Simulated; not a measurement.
# AgBr (Bromargyrite): spin-orbit coupling beyond the local functionals

Wanted: gaps of AgBr (Bromargyrite) with and without spin-orbit coupling, with cost.

Program: the unnamed code. Level of theory: density functionals with and without spin-orbit coupling, plane waves, PAW. Results are calculated unless marked as measured.

## 1. Set-up

It takes space group Fm-3m (No. 225, cubic). The conventional cell has a = 5.774 Å, b = 5.774 Å, c = 5.774 Å, α = 90.00°, β = 90.00°, γ = 90.00°. Nearest to Ag lie 6 Br at 2.89 Å. Br has 6 Ag at 2.89 Å nearest. Farther neighbours and most contacts between anions are not listed.

The cell and positions come from the Crystallography Open Database and are kept as given unless a step says otherwise.

## 2. HSE06, 4×4×4 mesh

This step: DFT, HSE06, plane waves, PAW; PAW set soft_1.

File input.yaml:

```yaml
crystal:
  lattice:
    - [0.0, 2.88725, 2.88725]
    - [2.88725, 0.0, 2.88725]
    - [2.88725, 2.88725, 0.0]
  atoms:
    - { symbol: Ag, position: [0.0, 0.0, 0.0] }
    - { symbol: Br, position: [0.5, 0.5, 0.5] }
kpoints:
  mp_grid: { grid: [4, 4, 4] }
  band_path:
    path:
      - [0.0, 0.0, 0.0]
      - [0.5, 0.0, 0.5]
      - [0.625, 0.25, 0.625]
      - [0.375, 0.375, 0.75]
      - [0.5, 0.5, 0.5]
      - [0.5, 0.25, 0.75]
    npoints: 1
hamiltonian:
  xc: hse06
  pseudopotentials: { kind: paw, paw: { folder: soft_1 } }
scf:
  occupations: { method: fixed }
  n_extra_bands: 4
output:
  eigenvalues: true
```

Command:

```
dft run input.yaml --threads 3 --pin off --max-ram 92160MiB --backend cuda --events-out ev --progress --plain --runs-dir out --devices 1 --max-vram 13GiB
```

Numbers of over 12 decimals in the logs are rounded to 6 here.

What it wrote:

```text
scf.n_extra_bands = 4 over 13 filled bands (N_el = 26.0): the run solves 17 bands
GPUs: using 1 of 1 available (devices: 1).
Engine: dft, x86_64-unknown-linux-gnu
Pseudopotentials: kind: paw
Pseudopotential: Ag, paw, valence charge 19, recommended cutoff 420 eV (normal), soft_1/Ag.paw
Pseudopotential: Br, paw, valence charge 7, recommended cutoff 420 eV (normal), soft_1/Br.paw
Functional definition: HSE06
  parameter a = 0.25
  parameter omega = 0.11/bohr
  exchange = pbe_x - a*pbe_x_sr(omega) + a*exact_x_sr(omega)
  correlation = pbe_c
davidson cushion auto → on  (no smearing: the cushion is to keep the highest requested band from converging to the state above it; pin scf.eigensolver.cushion to override)
device memory: the entry about to start is reckoned to put 0.8 GiB on a device that reports 34.3 GiB free (of which the cap on the GPU budget leaves the run 13.0 GiB)
GPU FFT provider: cuFFT
GPU libraries: cuBLAS 13.8.2, cuFFT 12.4.0, cuSOLVER 12.3.4
Crystal: 2 atoms, lattice volume = 48.137 Å³
Basis set: ecut = 420 eV, 941 PW (Γ)
Bands: 17, of which v1, the nominal top of the filled ones, is band 13 counted from 1 (12 counted from 0)
Symmetry: 48 space group operations
Space group: Fm-3m (ITA 225), of the structure as read, at distance tolerance 3.6e-5 Å
k-points: 8 of 64
Non-local potential: Ag, projectors of the file, l = 0: 3, l = 1: 2, l = 2: 2, l = 3: 1
Non-local potential: Br, projectors of the file, l = 0: 2, l = 1: 2, l = 2: 2
PAW form: soft (Blöchl's): semilocal exchange-correlation on the pseudo side does not see the compensation charge
PAW frozen core: Ag, regenerated for the run's functional, and the local potential with it (the file was generated under x = pbe(κ = 0.804, μ = 0.219515), c = pbe(β = 0.066725))
PAW frozen core: Br, regenerated for the run's functional, and the local potential with it (the file was generated under x = pbe(κ = 0.804, μ = 0.219515), c = pbe(β = 0.066725))
PAW one-centre angular grid: Ag, 590 points (default); XC on 96 Gauss nodes
PAW one-centre angular grid: Br, 110 points (default); XC on 64 Gauss nodes
Initial density: superposition of atomic densities (chi_scale 0.1, normalization cell, long waves kept (reshape's long-wave potential 0.00 eV rms))
Initial wavefunctions: pseudopotential atomic-orbital guess
GPU buffer pool allocated for 27000 grid points (all kernels)
GPU transforms: local potential and band sums: pruned to the plane-wave sphere, on 27×27×27
Functional: x = pbe(κ = 0.804, μ = 0.219515), c = pbe(β = 0.066725), warm-up for x = pbe(κ = 0.804, μ = 0.219515) + 0.25 (exact − pbe) at short range (hse, ω = 0.207870 Å⁻¹), c = pbe(β = 0.066725); HSE06 as pw.x's `hse` composes it (authors' and Libxc's form: `xc: wpbeh`)
[...]
GPU libraries: cuBLAS 13.8.2, cuFFT 12.4.0, cuSOLVER 12.3.4
GPU buffer pool allocated for 27000 grid points (all kernels)
GPU transforms: local potential and band sums: pruned to the plane-wave sphere, on 27×27×27
Exchange kernel: α = 0.2500, screened, ω = 0.2079 Å⁻¹, Wigner–Seitz truncation, v(0) = 1029.6480 eV·Å³, q-mesh 4×4×4, nearest image of the exchange supercell L = 16.33 Å, pair-density grid 15×15×15, without the augmentation charges, whose exchange is taken in its separable form by FFT convolution over the k-point mesh (sized by the pseudopotential files, 24×24×24 at the most), smooth part of the exact exchange by density-matrix convolution in up to 1.08 GiB of GPU memory as planned if the GPU has room (build and FFT work areas not counted)
Frozen-core exchange: fock
SCF iter   1: F=—  HF=-10379.798099 eV  |F-HF|=—  |Δ(HF+E_count)|=         —  Δρ=7.89e-5  dr2=1.23e-6  ethr=8.73e-7  ⟨swp⟩=3.0  Hψ=350  notcnv=0
preconditioner: auto → none  [insulator: Δε(μ)=2.031 eV  Ē_g=12.359 eV  n_scr=14 (ndim 8)  ℏωp=22.7 eV  f_vac=0.030]
iter 2 solved again at ethr=2.02e-10 eV; its pass at ethr=4.67e-9 eV (dr2=5.25e-8 eV) is discarded
SCF iter   2: F=-10379.798099 eV  HF=-10379.798099 eV  |F-HF|=9.93e-9  |Δ(HF+E_count)|=   3.91e-7  Δρ=2.13e-5  dr2=7.36e-8  ethr=2.02e-10  ⟨swp⟩=2.1  Hψ=665  notcnv=0
SCF 3 converged in 2 iterations: F = -10379.798099 eV  dr2 = 7.36e-8
hybrid outer 2: dexx = +4.443e-7 eV, tail = 1.79e-7 eV, Δε = 2.88e-3 eV (about 2.20e-4 eV left of the loop's levels)
device memory: the entry about to start is reckoned to put 0.3 GiB on a device that reports 38.1 GiB free (of which the cap on the GPU budget leaves the run 13.0 GiB)
NSCF: frozen V_eff on 6 k-points
hybrid SCF converged: 2 outer / 7 inner (+5 warm-up), last move |dexx| = 4.44e-7 eV, tail = 1.79e-7 eV
Stability not checked: this state was not tested for a lower state beside it, because the functional holds exact exchange (a hybrid, or Hartree-Fock), whose exchange loop this test does not read (fock_operator; see scf.lower_state_search)
Free energy (F): -10379.798099 eV
Frozen-core exchange: fock
Harris-Foulkes:  -10379.798099 eV  (|F-HF|=9.93e-9)
Internal energy: -10379.798099 eV  (E = F + TS)
E sigma→0 (E₀):  -10379.798099 eV
Fermi energy:    6.982273 eV
--- Per-component energies (eV) ---
  E_band       = -425.197190
  E_kinetic    = 602.137346
  E_local      = -3227.781211  (includes V_loc(G=0)·N_el)
  E_nonlocal   = 86.021235
  E_hartree    = 1498.496600
  E_xc         = -282.173179
  E_vxc        = -245.249684  (∫ρ·V_xc dr)
  E_exx        = -93.570886  (= α·E_x^exact, valence–valence)
  E_paw        = -6256.785038  (= ΣΔE_a)
  E_vpaw       = -450.171528  (= ΣTr[D̂ρ^β])
  E_aug_tail   = 0.000365  (compensation charges beyond the density's cutoff)
  E_ewald      = -2705.201259
  E_core_change = -0.942072  (= ΣΔE_core)
  E_smearing   = -0.000000  (= −TS)
  E_closure    = -0.000000  (closes the sum)
  Σ components = -10379.798099   (vs F -10379.798099, Δ=0.00e0)
--- Band table (eV; the first three rows and the last of 8) ---
  k-point 0: bands = [... 9 lower, 3.7104, 5.2192, 5.2192, 5.2192, 9.0125, 18.2990, 18.2990, 18.2990]
  k-point 1: bands = [... 9 lower, 3.8490, 4.4328, 6.2346, 6.2346, 11.1927, 15.5908, 16.6963, 16.6963]
  k-point 2: bands = [... 9 lower, 3.9971, 4.4867, 6.9823, 6.9823, 12.0018, 15.2016, 15.2016, 15.2751]
  k-point 7: bands = [... 9 lower, 4.0987, 4.3936, 4.3936, 5.4059, 12.2056, 15.6283, 16.0179, 16.0179]
```

The job ended after 14 s (1 × NVIDIA H100 80GB HBM3 (shared by 6 runs) with 3 threads of AMD EPYC 7R13 (Zen 3), shared host; peak memory 1 GiB; 14 s of CPU time).

The column dr2 measures how far the density is from self-consistency, as an energy; F and HF (Harris–Foulkes) agree once it is small.

This step gave:

```yaml
gap: 2.030 eV
valence_top_at: L
conduction_bottom_at: Γ
least_direct_gap: 3.793 eV
exact_exchange_fraction: 0.25
```

The gap is indirect, with the least direct gap 1.76 eV higher.

## 3. HSE06+SOC, 4×4×4 mesh

The many-body steps leave out spin-orbit coupling, so its effect is taken from a two-component run, with twice the bands.

This step: DFT, HSE06 with spin-orbit coupling, plane waves, PAW; PAW set soft_1.

input.yaml, the sections that differ from step 2:

```yaml
hamiltonian:
  xc: hse06
  pseudopotentials: { kind: paw_fr, paw: { folder: soft_1 } }
scf:
  occupations: { method: fermi_dirac, width: 0.02 }
  n_extra_bands: 8
magnetization:
  noncollinear: true
  spin_orbit: true
output:
  eigenvalues: true
  write_density: true
  write_potential: true
  elf: true
  volumetric_format: npy
# crystal, kpoints: as in step 2
```

What it wrote:

```text
[...]
GPUs: using 1 of 1 available (devices: 1).
[...]
non-collinear run that drives no moment, with spin-orbit: no starting moment large enough to seed its density (crystal.atoms[].spin), no starting occupations that ask for one, no magnetisation constraint and no magnetic field, so the semilocal B_xc is pinned to zero
[...]
GPU FFT provider: cuFFT
GPU libraries: cuBLAS 13.8.2, cuFFT 12.4.0, cuSOLVER 12.3.4
Crystal: 2 atoms, lattice volume = 48.137 Å³
Basis set: ecut = 420 eV, 941 PW (Γ)
Bands: 34, of which v1, the nominal top of the filled ones, is band 26 counted from 1 (25 counted from 0)
Symmetry: 48 space group operations + 48 with time reversal
[...]
k-points: 8 of 64
Projection manifold: j_resolved (fully-relativistic pseudo-atomic orbitals)
[...]
GPU buffer pool allocated for 27000 grid points (all kernels)
[...]
SCF iter   1: F=—  HF=-10377.471490 eV  |F-HF|=—  |Δ(HF+E_count)|=         —  Δρ=4.32e-2  dr2=1.16e0  dr2_m=0.00e0 (ungated)  ethr=1.00e-1  |M|=0.00e0 ∫|m|=0.00e0 μB  |m|>n=0.0e0 m-floor=0.0e0 τ_xc=0.0e0  β_m=0.30  ⟨swp⟩=5.1  Hψ=866  notcnv=0
[...]
SCF iter   5: F=-10377.108264 eV  HF=-10377.108266 eV  |F-HF|=1.40e-6  |Δ(HF+E_count)|=   1.49e-4  Δρ=1.19e-4  dr2=5.06e-6  dr2_m=0.00e0 (ungated)  ethr=9.16e-7  |M|=0.00e0 ∫|m|=0.00e0 μB  |m|>n=0.0e0 m-floor=0.0e0 τ_xc=0.0e0  ⟨swp⟩=3.0  Hψ=588  notcnv=0
SCF 1 stopped early in 5 iterations: F = -10377.108264 eV  dr2 = 5.06e-6
[...]
GPU FFT provider: cuFFT
GPU libraries: cuBLAS 13.8.2, cuFFT 12.4.0, cuSOLVER 12.3.4
Projection manifold: j_resolved (fully-relativistic pseudo-atomic orbitals)
[...]
GPU buffer pool allocated for 27000 grid points (all kernels)
[...]
Frozen-core exchange: fock
SCF iter   1: F=—  HF=-10378.119847 eV  |F-HF|=—  |Δ(HF+E_count)|=         —  Δρ=8.99e-3  dr2=3.86e-2  dr2_m=0.00e0 (ungated)  ethr=1.95e-7  |M|=0.00e0 ∫|m|=0.00e0 μB  |m|>n=0.0e0 m-floor=0.0e0 τ_xc=0.0e0  β_m=0.30  ⟨swp⟩=6.4  Hψ=1326  notcnv=0
[...]
SCF iter   5: F=-10378.116513 eV  HF=-10378.116518 eV  |F-HF|=5.62e-6  |Δ(HF+E_count)|=   8.48e-5  Δρ=1.02e-4  dr2=7.01e-6  dr2_m=0.00e0 (ungated)  ethr=1.34e-7  |M|=0.00e0 ∫|m|=0.00e0 μB  |m|>n=0.0e0 m-floor=0.0e0 τ_xc=0.0e0  ⟨swp⟩=3.2  Hψ=634  notcnv=0
SCF 2 stopped early in 5 iterations: F = -10378.116513 eV  dr2 = 7.01e-6
[...]
hybrid outer 1: dexx = +9.861e-3 eV, tail = 4.81e-5 eV
GPU FFT provider: cuFFT
GPU libraries: cuBLAS 13.8.2, cuFFT 12.4.0, cuSOLVER 12.3.4
Projection manifold: j_resolved (fully-relativistic pseudo-atomic orbitals)
GPU buffer pool allocated for 27000 grid points (all kernels)
[...]
Frozen-core exchange: fock
SCF iter   1: F=—  HF=-10378.116847 eV  |F-HF|=—  |Δ(HF+E_count)|=         —  Δρ=9.81e-5  dr2=4.41e-6  dr2_m=0.00e0 (ungated)  ethr=9.24e-7  |M|=0.00e0 ∫|m|=0.00e0 μB  |m|>n=0.0e0 m-floor=0.0e0 τ_xc=0.0e0  β_m=0.30  ⟨swp⟩=3.1  Hψ=642  notcnv=0
[...]
SCF iter   4: F=-10378.116845 eV  HF=-10378.116845 eV  |F-HF|=2.69e-8  |Δ(HF+E_count)|=   6.05e-8  Δρ=6.75e-6  dr2=6.76e-8  dr2_m=0.00e0 (ungated)  ethr=7.22e-10  |M|=0.00e0 ∫|m|=0.00e0 μB  |m|>n=0.0e0 m-floor=0.0e0 τ_xc=0.0e0  ⟨swp⟩=2.9  Hψ=516  notcnv=0
SCF 3 converged in 4 iterations: F = -10378.116845 eV  dr2 = 6.76e-8
[...]
NSCF: frozen V_eff on 6 k-points
[...]
Magnetization: |M| = 0.0000 μB,  M = (+0.0000, +0.0000, +0.0000) μB
Absolute magnetization: 0.0000 μB (∫|m|)
  site 0: m = (+0.0000, +0.0000, +0.0000) μB, |m| = 0.0000 μB  (R = 1.19 Å)
  site 1: m = (+0.0000, +0.0000, +0.0000) μB, |m| = 0.0000 μB  (R = 1.19 Å)
Free energy (F): -10378.116846 eV
Frozen-core exchange: fock
[...]
Internal energy: -10378.116846 eV  (E = F + TS)
E sigma→0 (E₀):  -10378.116846 eV
Fermi energy:    8.065771 eV
[...]
--- Band table (eV; the first three rows and the last of 8) ---
  k-point 0: bands = [... 22 lower, 5.4147, 5.4147, 5.4147, 5.4147, 9.0125, 9.0125, 18.2747, 18.2747, ... 4 higher]
  k-point 1: bands = [... 22 lower, 6.1395, 6.1395, 6.3609, 6.3609, 11.1944, 11.1944, 15.5771, 15.5771, ... 4 higher]
  k-point 2: bands = [... 22 lower, 6.8994, 6.8994, 7.0913, 7.0913, 11.9952, 11.9952, 15.0941, 15.0941, ... 4 higher]
  k-point 7: bands = [... 22 lower, 4.5743, 4.5743, 5.4299, 5.4299, 12.2033, 12.2033, 15.6070, 15.6070, ... 4 higher]
```

Elapsed: 22 s, on 1 × NVIDIA H100 80GB HBM3 (shared by 6 runs) with 3 threads; peak memory 1.3 GiB.

This step gave:

```
gap                     : 1.921 eV
valence top at          : L
conduction bottom at    : Γ
least direct gap        : 3.598 eV
exact-exchange fraction : 0.25
```

The gap stands −0.11 eV against HSE06.

## 4. Together

Times are wall times on 1 × NVIDIA H100 80GB HBM3 (shared by 6 runs) with 3 threads of AMD EPYC 7R13 (Zen 3), shared host, good to a factor of about two.

```csv
level,gap (eV),with coupling (eV),change (eV),time,with coupling
HSE06,2.03,1.92,−0.11,14 s,22 s
```

## 5. Outcome

```
HSE06     : 2.03 eV
HSE06+SOC : 1.92 eV
```

What this shows: Spin-orbit coupling changes the gap by −0.11 eV and the least direct gap by −0.20 eV.

[Paths, hosts, dates, memory and timing lines, banners, echoed tables and standing remarks are left out of the program output.]

[Logs are printed without paths, hosts, clocks, repeated set-up lines and the standing remarks that a program may print on its own settings, such as how far it seeks lower states.]

[Runs of the session that timed out or met a known fault of the program may be left out.]

[Cells called generated may have been cut or substituted from an entry of the Crystallography Open Database or the Materials Project.]

[Hosts, paths, dates, database ids (printed as entryN), source tags and the programs' standing remarks are cut or masked in the printed files.]
